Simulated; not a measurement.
## Collinear magnetic orders of hypothetical CoNiPd2: cost of one run

r²SCAN; plane-wave spin-polarised DFT, collinear, default PAW files, self-consistent single point. The cell holds 4 atoms.

The input, input.yaml:

```yaml
crystal:
  lattice:
    - [3.79683977, 0.0, 0.0]
    - [0.0, 3.79683977, 0.0]
    - [0.0, 0.0, 3.60308323]
  atoms:
    - { symbol: Co, position: [0.0, 0.0, 0.0], spin: 2.0 }
    - { symbol: Ni, position: [0.5, 0.5, 0.0], spin: 1.0 }
    - { symbol: Pd, position: [0.5, 0.0, 0.5] }
    - { symbol: Pd, position: [0.0, 0.5, 0.5] }
magnetization:
  spin_polarized: true
kpoints:
  mp_grid: { grid: [10, 10, 10] }
hamiltonian:
  xc: r2scan
scf:
  occupations: { method: fermi_dirac, width: 0.1 }
checkpoint:
  write: ground.run
  compress: false
  write_wavefunctions: false
  write_every: 100000
output:
  write_density: true
  write_potential: true
  elf: true
  volumetric_format: npy
```

Run with:

```
dft run input.yaml --threads 2 --pin off --max-ram 5120MiB --backend cpu --events-out ev --progress --plain --runs-dir out
```

The cutoff in use is 500 eV. For reference, a run of the same kind (8 atoms, 63 k-points, 89 bands, 2,643 plane waves and two spins; 34 SCF cycles) took 4.1 min and 2.4 GiB on the same hardware.

In doubt: warnings of the run leave room for a lower electronic state (in some of the runs), so energies may not be the lowest and differences between runs may mislead.

What time and memory should one allow on 2 threads of Arm Neoverse V2, shared host?

A cutoff of 500 eV is a sphere of radius 11.5 Å⁻¹, so a cell of 52 Å³ holds about V·G³/6π² = 1,319 plane waves. Symmetry cuts the 10×10×10 mesh from 1000 to 126 points. The run has 126 k-points, 45 bands, 1,325 plane waves and two spins. Taking the work of a cycle as k-points × spins × bands × plane waves, that is 0.51 times the reference, or 2.1 min at the reference's 34 cycles. The run needed 50 SCF cycles, which makes it about 3.1 min. One copy of the wavefunctions takes 0.22 GiB at 16 bytes a coefficient, against 0.44 GiB in the reference; grids, projectors and work arrays come on top. Measured: about 4.6 min, with a peak of 2.7 GiB. The run took longer than this simple count says.

[Logs and program files are shortened in this print: banners, set-up blocks, solver, clock and traceback lines can be left out without a mark of their own.]

[Logs are printed without paths, hosts, clocks, repeated set-up lines and the standing remarks that a program may print on its own settings, such as how far it seeks lower states.]

[Hosts, paths, dates, database ids (printed as entryN), source tags and the programs' standing remarks are cut or masked in the printed files.]

[Where a cell is said to come from a database of computed structures, the database is the Materials Project.]
